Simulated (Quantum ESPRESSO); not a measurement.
**HfS2 (P-3m1): modes at Γ and the response to a field**

Aim: the zone-centre modes of HfS2 (P-3m1).

Calculated with Quantum ESPRESSO 7.5; DFT LDA, scalar-relativistic, plane waves, PseudoDojo norm-conserving pseudopotentials.

The experiments to compare with:

“Stress-Tuned Optical Transitions in Layered 1T-MX2 (M=Hf, Zr, Sn; X=S, Se) Crystals” (2022, pmc:9565717) quotes from earlier work for HfS2, 1T layered (bulk crystal): lattice constant a (a, quoted experimental value) 3.63 Å [Literature value; measurement temperature not stated.]; lattice constant c (c, quoted experimental value) 5.86 Å [Literature value; measurement temperature not stated.].

For HfS2, 1T (CVT-grown single crystal with iodine transport agent, 300 K), “The effect of temperature and excitation energy on Raman scattering in bulk HfS2” (2022, arxiv:2212.05924) gives, by Raman scattering, 1.96 eV excitation: Raman mode (Eg (in-plane) at Gamma) 260.8 cm⁻¹; Raman mode (A1g (out-of-plane) at Gamma) 337.4 cm⁻¹.

**1. Set-up**

The structure is trigonal, space group P-3m1 (No. 164). The conventional cell has a = 3.640 Å, b = 3.640 Å, c = 6.056 Å, α = 90.00°, β = 90.00°, γ = 120.00°. Nearest to Hf lie 6 S at 2.54 Å. S has 3 Hf at 2.54 Å nearest. Farther neighbours and most contacts between anions are not listed.

**2. A probe with smearing**

A cheap run with smearing and empty bands tells whether the crystal has a gap, which decides between fixed occupations and smearing later on.

File probe.in:

```
 &control
    calculation='scf',
    prefix='x',
    outdir='./tmp',
    pseudo_dir='./pseudo',
    tprnfor=.true.,
    tstress=.true.,
    verbosity='high',
 /
 &system
    ibrav=4,
    celldm(1)=6.87796849,
    celldm(3)=1.66376956,
    nat=3,
    ntyp=2,
    ecutwfc=50.0,
    occupations='smearing',
    smearing='gaussian',
    degauss=0.01,
 /
 &electrons
    conv_thr=1.0d-07,
    mixing_beta=0.7,
    electron_maxstep=100,
 /
ATOMIC_SPECIES
 Hf    178.4900  Hf.upf
 S      32.0600  S.upf
ATOMIC_POSITIONS crystal
 Hf     0.000000000   0.000000000   0.000000000
 S      0.666666670   0.333333330   0.763952050
 S      0.333333330   0.666666670   0.236047950
K_POINTS automatic
 6 6 4 0 0 0
```

Launch:

```sh
> OMP_NUM_THREADS=1 mpirun -n 4 pw.x -nk 4 -in probe.in > probe.out
```

Output:

```text
[banners, grids, parts of the stress and lines that vanish by symmetry left out]
Program PWSCF v.7.5
     bravais-lattice index     =            4
     lattice parameter (alat)  =       6.8780  a.u.
[...]
kinetic-energy cutoff     =      50.0000  Ry
     charge density cutoff     =     200.0000  Ry
     scf convergence threshold =      1.0E-07
[...]
Exchange-correlation= SLA  PW   NOGX NOGC
                           (   1   4   0   0   0   0   0)
[...]
12 Sym. Ops., with inversion, found
[...]
(     0          1          0      )
                  (     0          0          1      )
[...]
(  0.0000000  1.0000000  0.0000000 )
                  (  0.0000000  0.0000000  1.0000000 )
[...]
(    -1         -1          0      )
                  (     0          0         -1      )
[...]
(    -1          0          0      )
                  (     0          0          1      )
[...]
( -0.8660254 -0.5000000  0.0000000 )
                  (  0.0000000  0.0000000  1.0000000 )
[...]
number of k points=    24  Gaussian smearing, width (Ry)=  0.0100
[...]
End of self-consistent calculation
[...]
the Fermi energy is     6.9928 ev
!    total energy              =    -157.47590250 Ry
[...]
convergence has been achieved in   8 iterations
[...]
atom    1 type  1   force =     0.00000000    0.00000000    0.00000000
     atom    2 type  2   force =     0.00000000   -0.00000000    0.01198564
     atom    3 type  2   force =    -0.00000000   -0.00000000   -0.01198564
[...]
Total force =     0.016950     Total SCF correction =     0.000290
[...]
total   stress  (Ry/bohr**3)                   (kbar)     P=      -47.03
[...]
XML data file, charge density, pseudopotentials, collected wavefunctions

   JOB DONE.
```

Elapsed: 4.2 s, on 4 MPI ranks of Arm Neoverse V2, shared host.

Read from the output:

| Item | Value |
| --- | --- |
| volume per atom | 23.16 Å³ |
| pressure | -4.703 GPa |
| gap on the k-mesh | 1.072 eV |

A gap of 1.1 eV opens on this mesh, so the crystal is taken as an insulator; the start stands at -4.7 GPa.

**3. Relaxing the cell and atoms**

Frequencies change by per cents with a per cent of volume, so the structure is first brought to rest at this level of theory.

File relax.in:

```
 &control
    calculation='vc-relax',
    prefix='x',
    outdir='./tmp',
    pseudo_dir='./pseudo',
    tprnfor=.true.,
    tstress=.true.,
    forc_conv_thr=2.0d-05,
    etot_conv_thr=1.0d-07,
    nstep=40,
 /
 &system
    ibrav=4,
    celldm(1)=6.87796849,
    celldm(3)=1.66376956,
    nat=3,
    ntyp=2,
    ecutwfc=50.0,
    occupations='fixed',
    nbnd=14,
 /
 &electrons
    conv_thr=1.0d-11,
    mixing_beta=0.7,
    electron_maxstep=100,
 /
 &ions
 /
 &cell
    press_conv_thr=0.2,
 /
ATOMIC_SPECIES
 Hf    178.4900  Hf.upf
 S      32.0600  S.upf
ATOMIC_POSITIONS crystal
 Hf     0.000000000   0.000000000   0.000000000
 S      0.666666670   0.333333330   0.763952050
 S      0.333333330   0.666666670   0.236047950
K_POINTS automatic
 9 9 4 0 0 0
```

Launch:

```sh
> OMP_NUM_THREADS=1 mpirun -n 4 pw.x -nk 4 -in relax.in > relax.out
```

Output:

```text
[banners, grids, parts of the stress and lines that vanish by symmetry left out]
[banner, memory and clock lines left out]
Program PWSCF v.7.5

[...]
kinetic-energy cutoff     =      50.0000  Ry
     charge density cutoff     =     200.0000  Ry
     scf convergence threshold =      1.0E-11
[...]
energy convergence thresh.=      1.0E-07
     force convergence thresh. =      2.0E-05
     press convergence thresh. =      2.0E-01
     Exchange-correlation= SLA  PW   NOGX NOGC
                           (   1   4   0   0   0   0   0)
[...]
12 Sym. Ops., with inversion, found
[...]
number of k points=    43
[...]
End of self-consistent calculation
[...]
highest occupied, lowest unoccupied level (ev):     6.4795    7.5530
!    total energy              =    -157.47672111 Ry
[...]
convergence has been achieved in  15 iterations
[...]
atom    1 type  1   force =     0.00000000    0.00000000    0.00000000
     atom    2 type  2   force =    -0.00000000   -0.00000000    0.01171347
     atom    3 type  2   force =     0.00000000    0.00000000   -0.01171347
     Total force =     0.016565     Total SCF correction =     0.000004
[...]
total   stress  (Ry/bohr**3)                   (kbar)     P=      -47.75
[...]
number of bfgs steps    =   0
[...]
CELL_PARAMETERS (alat=  6.87796849)
[...]
ATOMIC_POSITIONS (crystal)
Hf               0.0000000000        0.0000000000        0.0000000000
S                0.6666666700        0.3333333300        0.7649756549
S                0.3333333300        0.6666666700        0.2350243451
[...]
New effective cutoffs (rho, wfc):  203.22   50.92
[...]
End of self-consistent calculation
[...]
highest occupied, lowest unoccupied level (ev):     6.7703    7.8308
!    total energy              =    -157.47962685 Ry
[...]
convergence has been achieved in  12 iterations
[...]
atom    1 type  1   force =     0.00000000   -0.00000000    0.00000000
     atom    2 type  2   force =    -0.00000000    0.00000000   -0.00214806
     atom    3 type  2   force =    -0.00000000   -0.00000000    0.00214806
     Total force =     0.003038     Total SCF correction =     0.000004
[...]
total   stress  (Ry/bohr**3)                   (kbar)     P=      -21.32
[...]
number of bfgs steps    =   1
[...]
CELL_PARAMETERS (alat=  6.87796849)
[...]
ATOMIC_POSITIONS (crystal)
Hf               0.0000000000       -0.0000000000        0.0000000000
[...]
New effective cutoffs (rho, wfc):  206.57   51.77
[...]
End of self-consistent calculation
[...]
highest occupied, lowest unoccupied level (ev):     7.0408    8.0467
!    total energy              =    -157.48047407 Ry
[...]
convergence has been achieved in  12 iterations
[...]
atom    1 type  1   force =     0.00000000    0.00000000    0.00000000
     atom    2 type  2   force =     0.00000000    0.00000000   -0.01098777
     atom    3 type  2   force =     0.00000000   -0.00000000    0.01098777
     Total force =     0.015539     Total SCF correction =     0.000002
[...]
total   stress  (Ry/bohr**3)                   (kbar)     P=       -1.07
[...]
number of bfgs steps    =   2
[...]
CELL_PARAMETERS (alat=  6.87796849)
[...]
ATOMIC_POSITIONS (crystal)
[...]
total   stress  (Ry/bohr**3)                   (kbar)     P=       -1.53
[...]
number of bfgs steps    =  10
[...]
highest occupied, lowest unoccupied level (ev):     8.3749    8.9847
!    total energy              =    -157.48280740 Ry
[...]
convergence has been achieved in  10 iterations
[...]
Total force =     0.003820     Total SCF correction =     0.000000
[...]
total   stress  (Ry/bohr**3)                   (kbar)     P=       -1.11
[...]
number of bfgs steps    =  11
[...]
highest occupied, lowest unoccupied level (ev):     8.3096    8.9502
!    total energy              =    -157.48284760 Ry
[...]
convergence has been achieved in   9 iterations
[...]
Total force =     0.001027     Total SCF correction =     0.000004
[...]
total   stress  (Ry/bohr**3)                   (kbar)     P=       -0.87
[...]
number of bfgs steps    =  12
[...]
New effective cutoffs (rho, wfc):  225.30   56.83
[...]
highest occupied, lowest unoccupied level (ev):     8.2956    8.9438
!    total energy              =    -157.48284969 Ry
[...]
convergence has been achieved in   8 iterations
[...]
atom    2 type  2   force =    -0.00000000    0.00000000    0.00008752
     atom    3 type  2   force =    -0.00000000    0.00000000   -0.00008752
     Total force =     0.000124     Total SCF correction =     0.000005
[...]
total   stress  (Ry/bohr**3)                   (kbar)     P=       -0.19
[...]
number of bfgs steps    =  13
[...]
CELL_PARAMETERS (alat=  6.87796849)
[...]
ATOMIC_POSITIONS (crystal)
[...]
New effective cutoffs (rho, wfc):  225.27   56.82
[...]
End of self-consistent calculation
[...]
highest occupied, lowest unoccupied level (ev):     8.2954    8.9441
!    total energy              =    -157.48284975 Ry
[...]
convergence has been achieved in   8 iterations
[...]
atom    1 type  1   force =     0.00000000    0.00000000    0.00000000
     atom    2 type  2   force =     0.00000000    0.00000000    0.00000207
     atom    3 type  2   force =    -0.00000000    0.00000000   -0.00000207
     Total force =     0.000003     Total SCF correction =     0.000001
[...]
total   stress  (Ry/bohr**3)                   (kbar)     P=       -0.01
[...]
bfgs converged in  15 scf cycles and  14 bfgs steps
[...]
End of BFGS Geometry Optimization
     Final enthalpy           =    -157.4828497469 Ry
     File ./tmp/x.bfgs deleted, as requested
[...]
CELL_PARAMETERS (alat=  6.87796849)
[...]
ATOMIC_POSITIONS (crystal)
[...]
S                0.6666666700        0.3333333300        0.7457962446
S                0.3333333300        0.6666666700        0.2542037554
[...]
Final scf calculation at the relaxed structure.
[...]
kinetic-energy cutoff     =      50.0000  Ry
     charge density cutoff     =     200.0000  Ry
     scf convergence threshold =      4.4E-13
[...]
press convergence thresh. =      2.0E-01
     Exchange-correlation= SLA  PW   NOGX NOGC
                           (   1   4   0   0   0   0   0)
[...]
12 Sym. Ops., with inversion, found
[...]
number of k points=    43
[...]
End of self-consistent calculation
[...]
highest occupied, lowest unoccupied level (ev):     8.2954    8.9440
!    total energy              =    -157.48250277 Ry
[...]
convergence has been achieved in  17 iterations
[...]
atom    1 type  1   force =     0.00000000    0.00000000    0.00000000
     atom    2 type  2   force =    -0.00000000    0.00000000   -0.00000897
     atom    3 type  2   force =    -0.00000000    0.00000000    0.00000897
     Total force =     0.000013     Total SCF correction =     0.000000
[...]
total   stress  (Ry/bohr**3)                   (kbar)     P=       -1.50
[...]
XML data file, charge density, pseudopotentials, collected wavefunctions
```

Wall time 1.8 min (4 MPI ranks); 7.2 min of CPU time.

Relaxation path:

```csv
step,energy less that of the first step (eV),largest force (eV/Å),pressure (GPa),volume (Å³)
1,0.0000,0.3012,-4.78,69.47
2,-0.0395,0.0552,-2.13,67.79
3,-0.0511,0.2825,-0.11,66.43
4,-0.0548,0.2706,0.14,66.04
5,-0.0591,0.2132,0.15,65.68
6,-0.0632,0.1191,0.03,65.20
7,-0.0659,0.0151,-0.15,64.63
8,-0.0681,0.0337,-0.24,64.19
9,-0.0717,0.0737,-0.30,63.58
10,-0.0765,0.1010,-0.29,62.78
11,-0.0813,0.1064,-0.15,61.74
12,-0.0828,0.0694,-0.11,61.58
13,-0.0834,0.0187,-0.09,61.82
14,-0.0834,0.0023,-0.02,61.86
15,-0.0834,0.0001,0.00,61.85
16,-0.0787,0.0002,-0.15,61.85
```

```csv
"conventional cell, symmetrised",before,after,change
a (Å),3.640,3.548,-2.5 %
b (Å),3.640,3.548,-2.5 %
c (Å),6.056,5.672,-6.3 %
volume (Å³/atom),23.16,20.62,-11.0 %
```

The atoms that moved most (Å, as changes of fractional coordinates times the final cell):

```
atom     dx     dy      dz  length
  S2  0.000  0.000  -0.103   0.103
  S3  0.000  0.000   0.103   0.103
```

Final coordinates:

```cif
data_structure
_symmetry_space_group_name_H-M 'P 1'
_symmetry_Int_Tables_number 1
_cell_length_a 3.5484
_cell_length_b 3.5484
_cell_length_c 5.6724
_cell_angle_alpha 90.000
_cell_angle_beta 90.000
_cell_angle_gamma 120.000
_cell_volume 61.85
loop_
_atom_site_label
_atom_site_type_symbol
_atom_site_fract_x
_atom_site_fract_y
_atom_site_fract_z
_atom_site_occupancy
Hf1 Hf 0.00000 0.00000 0.00000 1
S2 S 0.66667 0.33333 0.74580 1
S3 S 0.33333 0.66667 0.25420 1
```

The last row of the table of steps is pw.x's closing run on a basis chosen anew for the final cell, so its energy can jump.

This step gave:

```
volume per atom   : 20.62 Å³
pressure          : -0.1503 GPa
gap on the k-mesh : 0.6486 eV
```

The volume changes by -11.0 % from the cell with which this run began.

(Continued in part 2 of 4.)

[Host names and launcher messages were left out of these logs when they were recorded.]

[Logs are printed without paths, hosts, clocks, repeated set-up lines and the standing remarks that a program may print on its own settings, such as how far it seeks lower states.]

[Hosts, paths, dates, database ids (printed as entryN), source tags and the programs' standing remarks are cut or masked in the printed files.]
